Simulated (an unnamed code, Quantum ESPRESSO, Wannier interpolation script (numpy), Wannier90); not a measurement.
# CrSe2: intrinsic Hall effects, part 3 of 4

Wanted: a Wannier model of CrSe2 with spin–orbit coupling, checked against the run, and its Hall response.

Quantum ESPRESSO and Wannier90; PBE, plane waves, spinors with spin–orbit coupling; Wannier interpolation.

So far. Step 2 (SCF on spinors): The run ends ferromagnetic, in the typed pattern.

### Step 10. Berry-phase sums

Level of this step: Wannier interpolation of PBE plane-wave DFT on spinors with spin-orbit coupling, PseudoDojo norm-conserving fully relativistic potentials; rigid bands, intrinsic parts; majority spin along the axis (Wannier interpolation script (numpy)).

The Berry curvature peaks sharply where spin–orbit coupling splits states near the Fermi energy, so the sum is repeated on finer meshes, and a temperature smooths the occupation step.

A script takes Wannier90's subspace and gauge as they are, with no iterations of its own, and reads the exact spin matrices. Pairs of states closer than 0.02 eV are damped in the spin and orbital sums (the key broadening serves the optics alone). Meshes are rounded to multiples of the Wannier mesh, and the results are averaged over the point group, which imposes its zeros and equalities. Vectors are given as (σ_yz, σ_zx, σ_xy). The axis is that of the majority spin, which the programs print as a positive magnetization (up less down electrons); the magnetic moment of electrons points against their spin, so papers that count along it give the other sign.

berry.in

```
seed = w
model = wannier90
reduce_mesh = true
fermi_energy = 10.09464
temperature = 300
threads = 4
electrons = 18
moments = -0.000 0.000 2.470  0.000 -0.000 -0.187  0.000 -0.000 -0.187
meshes = 30 30 18  65 65 39  100 100 60
outer_window = -4.17 22.75
frozen_window = -4.17 13.09
broadening = 0.2
plane = -0.0 -0.5 -0.5  0 1 0  0 0 1
plane_points = 61
node_window = 0.2
node_mesh = 14
```

On the command line:

```sh
$ python berry.py berry.in
```

What it wrote:

```text
Wannier interpolation of Berry-phase quantities

 bands 44, functions 28, k-points 75 (5 5 3), neighbours 8
 states in the outer window: 38 to 43; frozen: 23 to 25
 subspace: Omega_I = 33.1939 A^2 [...]; least singular value of the projections 2.84e-01; [...]; share on the trial orbitals 0.9796
 total spread 39.0577 A^2
   n      centre (A)                     spread (A^2)
   1    0.0000    0.0000    0.0000     3.7804
   2    0.0000    0.0000    0.0000     4.1992
   3    0.0000    0.0000    0.0000     0.7311
   4    0.0000    0.0000    0.0000     1.0273
   5    0.0000    0.0000    0.0000     0.7692
   6    0.0000    0.0000    0.0000     0.8635
[...]
sums are averaged over 12 operations of the point group (6 with time reversal)
 Fermi level of the model for 18 electrons at 300 K: 10.1063 eV (+12 meV from the typed one)
 model ready after 4 s

 anomalous Hall conductivity at the Fermi level (S/cm)
   mesh            T = 0: yz          zx          xy    |  T: yz          zx          xy       seconds   points summed
   30   30   18          0.0         0.0       236.6  |         0.0         0.0       235.0       5.5     16200
   65   65   39          0.0         0.0       237.5  |         0.0         0.0       234.2       5.9     17325
  100  100   60          0.0         0.0       228.1  |         0.0         0.0       237.7      19.6     58575
 mesh 30 30 18: spin Hall z:xy x:yz y:zx     205.9       0.7      36.0; orbital     418.6     522.7     825.0; Nernst   0.000   0.000   0.778
 mesh 65 65 39: spin Hall z:xy x:yz y:zx     206.8      -6.7      40.0; orbital     409.8     533.8     845.2; Nernst   0.000   0.000   0.598
 mesh 100 100 60: spin Hall z:xy x:yz y:zx     208.6      -1.0      39.6; orbital     409.0     533.4     841.2; Nernst   0.000   0.000   0.698
 largest part removed by the averaging on the shifted mesh 30 30 18 (noise of model and mesh): ahc 16, shc 29, ohc 31

 at the Fermi level, T = 300 K: states below 18.000, density of states 1.844 /eV a cell
 anomalous Nernst conductivity yz zx xy (A/(m K)):     0.000     0.000     0.698
 plasma energies xx yy zz (eV):    3.635    3.635    2.748
 spin moment of the model (muB):    0.000    0.000    2.243
 orbital moment about the atoms (muB):   0.0000   0.0000  -0.0254
 spin Hall conductivity ((hbar/e) S/cm); rows current, columns field
   x        48.4        0.0        0.0
             0.0      -48.4       -1.0
             0.0      -39.6        0.0
   y         0.0      -48.4        1.0
           -48.4        0.0        0.0
            39.6        0.0        0.0
   z         0.0      208.6        0.0
          -208.6        0.0        0.0
             0.0        0.0        0.0
 orbital (atom-centred) Hall conductivity ((hbar/e) S/cm); rows current, columns field
   x        45.4        0.0        0.0
             0.0      -45.4      533.4
             0.0     -841.2        0.0
   y         0.0      -45.4     -533.4
           -45.4        0.0        0.0
           841.2        0.0        0.0
   z         0.0      409.0        0.0
          -409.0        0.0        0.0
             0.0        0.0        0.0
[...]
curvature map on 61 x 61 points: largest |Omega| x y z (A^2)       39.8      972.9      675.1

 touching points of neighbouring bands within 0.2 eV: 9 found (2 s; the search isn't exhaustive)
    k (fractional)              lower band  E-EF (eV)  Chern number
  -0.0001  -0.2073   0.0876       17      -0.067       -1
   0.1153  -0.1051   0.1664       16       0.159       -1
  -0.2073   0.2073   0.0870       17      -0.067       -1
  -0.1140   0.1041  -0.1649       16       0.166       +1
  -0.2072  -0.0002  -0.0863       17      -0.065       +1
  -0.0864   0.0060  -0.1943       16       0.143       +1
   0.0854  -0.0058   0.1937       16       0.150       -1
   0.2072   0.0002   0.0863       17      -0.065       -1
   0.2073  -0.2073  -0.0870       17      -0.067       +1

 done after 41 s
```

It took 41 s on 4 threads of Arm Neoverse V2, shared host; peak memory 0.31 GiB; 2.4 min of CPU time.

The model follows the run's bands within 1.5 eV of the Fermi energy to 15 meV r.m.s. and 100 meV at worst, inside the 50 and 400 meV that were set as limits.

On the meshes from coarse to fine the Hall conductivity along the spin axis at 300 K reads 235, 234 and 238 S/cm. The last step changes it by about 1 %, so at the Fermi energy the sum has settled for this model.

On the meshes from coarse to fine the spin Hall component z:xy at 300 K reads 206, 207 and 209 (hbar/e) S/cm. The last step changes it by under 1 %, so at the Fermi energy the sum has settled for this model.

T = 300 K, mesh [100, 100, 60]. Table of anomalous Hall conductivity, xy by shift of the Fermi energy, zero at the neutral filling:

```csv
shift of the Fermi energy (eV),"anomalous Hall conductivity, xy (S/cm)"
-1.50,-219
-1.35,54.2
-1.20,582
-1.05,1213
-0.95,1372
-0.80,400
-0.65,333
-0.50,328
-0.35,331
-0.20,380
-0.05,290
0.00,238
0.05,194
0.20,54
0.35,5.4
0.50,25.3
0.65,-325
0.80,-386
0.95,-83.8
1.05,-3.2
1.20,-2.4
1.35,-4.9
1.50,9.1
```

T = 300 K, mesh [100, 100, 60]. Table of anomalous Nernst conductivity, xy by shift of the Fermi energy, zero at the neutral filling:

```
shift of the Fermi energy (eV)  anomalous Nernst conductivity, xy (A/(m K))
                         -1.50                                       -0.017
                         -1.40                                        -2.19
                         -1.30                                        -2.72
                         -1.20                                        -2.42
                         -1.10                                        -3.37
                         -1.00                                        -1.56
                         -0.90                                         5.13
                         -0.80                                         2.51
                         -0.65                                       -0.746
                         -0.55                                         0.45
                         -0.45                                        0.503
                         -0.35                                       -0.988
                         -0.25                                       -0.003
                         -0.15                                        0.069
                         -0.05                                        0.891
                          0.00                                        0.698
                          0.05                                        0.662
                          0.15                                        0.678
                          0.25                                         0.45
                          0.35                                       -0.413
                          0.45                                        0.167
                          0.55                                         1.69
                          0.65                                         1.41
                          0.80                                       -0.716
                          0.90                                        -1.75
                          1.00                                       -0.545
                          1.10                                       -0.016
                          1.20                                        0.008
                          1.30                                        0.016
                          1.40                                        0.187
                          1.50                                        -1.67
```

Bands and moments of 0 K. Table of anomalous Nernst conductivity, xy by T:

```csv
T (K),"anomalous Nernst conductivity, xy (A/(m K))"
50,0.11
100,0.228
150,0.321
200,0.431
300,0.698
400,0.959
500,1.18
```

T = 300 K, mesh [100, 100, 60]. Table of spin Hall conductivity, z:xy by shift of the Fermi energy, zero at the neutral filling:

| shift of the Fermi energy (eV) | spin Hall conductivity, z:xy ((hbar/e) S/cm) |
| --- | --- |
| -1.50 | 137 |
| -1.40 | 139 |
| -1.30 | 107 |
| -1.20 | 127 |
| -1.10 | -37.7 |
| -1.00 | -309 |
| -0.90 | -55.6 |
| -0.80 | 243 |
| -0.65 | 257 |
| -0.55 | 191 |
| -0.45 | 173 |
| -0.35 | 139 |
| -0.25 | 114 |
| -0.15 | 96.5 |
| -0.05 | 181 |
| 0.00 | 209 |
| 0.05 | 223 |
| 0.15 | 225 |
| 0.25 | 192 |
| 0.35 | 111 |
| 0.45 | 34.7 |
| 0.55 | 96.1 |
| 0.65 | 200 |
| 0.80 | 223 |
| 0.90 | 119 |
| 1.00 | 11.5 |
| 1.10 | 0.6 |
| 1.20 | -0.5 |
| 1.30 | -1.1 |
| 1.40 | 1.9 |
| 1.50 | 44 |

The orbital current is built from atom-centred L of all projected shells; its size, and at times its sign, hang on that choice and on the model.

T = 300 K, mesh [100, 100, 60]. The orbital Hall conductivity, z:xy by shift of the Fermi energy, zero at the neutral filling:

shift of the Fermi energy (eV), orbital Hall conductivity, z:xy ((hbar/e) S/cm) and a bar from the least value:
```
    -1.50        944 ##############################
    -1.40        661 ###########################
    -1.35        415 #######################
    -1.25        -95 #################
    -1.20       -249 ###############
    -1.10        -30 ##################
    -1.00        191 #####################
    -0.95        194 #####################
    -0.85        242 #####################
    -0.75       -501 ############
    -0.70      -1142 ####
    -0.60      -1497 
    -0.55       -578 ###########
    -0.45        448 ########################
    -0.35        460 ########################
    -0.30        413 #######################
    -0.20        403 #######################
    -0.10        441 ########################
    -0.05        435 ########################
     0.00        409 #######################
     0.05        376 #######################
     0.10        345 #######################
     0.20        287 ######################
     0.30        214 #####################
     0.35        171 ####################
     0.45         42 ###################
     0.55       -110 #################
     0.60       -176 ################
     0.70       -283 ###############
     0.75       -335 ##############
     0.85       -482 ############
     0.95       -629 ###########
     1.00       -657 ##########
     1.10       -654 ##########
     1.20       -632 ###########
     1.25       -619 ###########
     1.35       -590 ###########
     1.40       -570 ###########
     1.50       -516 ############
```

Sign(Ω) log10(1 + |Ω|/Å²), Ω along z of the filled states over k along [0.0, 1.0, 0.0] and k along [0.0, 0.0, 1.0].

Ten even steps from '_' (-1.78) to '@' (1.15), each cell a mean:
```
++++++++####++****####**............**####****++++++++++++++
++++++++**@@********####::........::**####****++++====++++++
++++******%%##******####::::......::++####****++++====++++++
++********####******####::::....::::++####******++====++++++
************##******####::::::------==**##****++++====++++**
********************####::--****------**##****++++====++++**
********************##**::--%%%%++##++**##**++++==--++++****
************++**++++**%%::##%%%%##%%######++++++==--++******
************==++++::++**__++####++==####**++++++..--********
************====**++++::..++####++::##%%**======__++********
************::::--==##--..++####++..++%%++--==__==**********
**********==__==--++%%++..++####++..--##==--::::************
********++__======**%%##::++####++..::++++**====************
********--..++++++**####==++####++__**++::++++==************
******++--==++++++######%%##%%%%##::%%**++++**++************
****++++--==++++**##**++##++%%%%--::**##********************
**++++====++++****##**------****--::####********************
**++++====++++****##**==--::--::::::####******##************
++++++====++******####++::::....::::####******####********++
++++++====++++****####++::......::::####******##%%******++++
++++++====++++****####**::........::####********@@**++++++++
++++++++++++++****####**............**####****++####++++++++
```
Columns: k along [0.0, 1.0, 0.0] from -0.5 to 0.5; rows upwards: k along [0.0, 0.0, 1.0] from -0.5 to 0.5.

Touching points found near the Fermi energy:

```csv
k1,k2,k3,lower band of the model,E - EF (eV),Chern number (0: line or unresolved)
-1.00e-4,-0.2073,0.0876,17,-0.067,-1
0.1153,-0.1051,0.1664,16,0.159,-1
-0.2073,0.2073,0.087,17,-0.067,-1
-0.114,0.1041,-0.1649,16,0.166,1
-0.2072,-2.00e-4,-0.0863,17,-0.065,1
-0.0864,0.006,-0.1943,16,0.143,1
0.0854,-0.0058,0.1937,16,0.15,-1
0.2072,2.00e-4,0.0863,17,-0.065,-1
0.2073,-0.2073,-0.087,17,-0.067,1
```

Lorentzian half width 0.2 eV; sound only where both levels lie in the frozen window. The interband conductivity by photon energy:

| photon energy (eV) | Re xx = Re yy (S/cm) | Re zz (S/cm) | Re xy (S/cm) | Im xy (S/cm) |
| --- | --- | --- | --- | --- |
| 0.0000 | 1271 | 1186 | 156 | 0 |
| 0.2500 | 1546 | 1253 | 129 | 126 |
| 0.5000 | 1896 | 1273 | -12 | 234 |
| 0.7500 | 2148 | 1386 | -202 | 155 |
| 1.0000 | 2549 | 1680 | -246 | 2 |
| 1.2500 | 2727 | 1745 | -206 | -147 |
| 1.5000 | 2732 | 1658 | -47 | -229 |
| 1.7500 | 3228 | 1893 | 108 | -152 |
| 2.0000 | 3907 | 2118 | 126 | 19 |
| 2.2500 | 4428 | 2300 | -7 | 86 |
| 2.5000 | 4558 | 2451 | -88 | 6 |
| 2.7500 | 4426 | 2703 | -49 | -68 |
| 3.0000 | 4374 | 2985 | 6 | -55 |
| 3.2500 | 4649 | 3289 | 17 | -24 |
| 3.5000 | 4903 | 3609 | -11 | -1 |
| 3.7500 | 4830 | 4259 | -30 | -28 |
| 4.0000 | 4551 | 5236 | -7 | -51 |
| 4.2500 | 4302 | 5465 | 19 | -42 |
| 4.5000 | 4098 | 5129 | 31 | -9 |
| 4.7500 | 3883 | 4754 | 5 | 8 |
| 5.0000 | 3682 | 4404 | -12 | 12 |
| 5.2500 | 3441 | 4129 | -41 | -5 |
| 5.5000 | 3032 | 3903 | -39 | -44 |
| 5.7500 | 2597 | 3399 | -9 | -63 |
| 6.0000 | 2248 | 2814 | 19 | -52 |

(Continued in part 4 of 4.)

[Logs and program files are shortened in this print: banners, set-up blocks, solver, clock and traceback lines can be left out without a mark of their own.]

[Logs are printed without paths, hosts, clocks, repeated set-up lines and the standing remarks that a program may print on its own settings, such as how far it seeks lower states.]

[Hosts, paths, dates, database ids (printed as entryN), source tags and the programs' standing remarks are cut or masked in the printed files.]

[Where a cell is said to come from a database of computed structures, the database is the Materials Project.]

[Lattice constants of own cells that a recipe calls measured were typed without a cited source.]

[This study's Quantum ESPRESSO runs used version 7.5.]
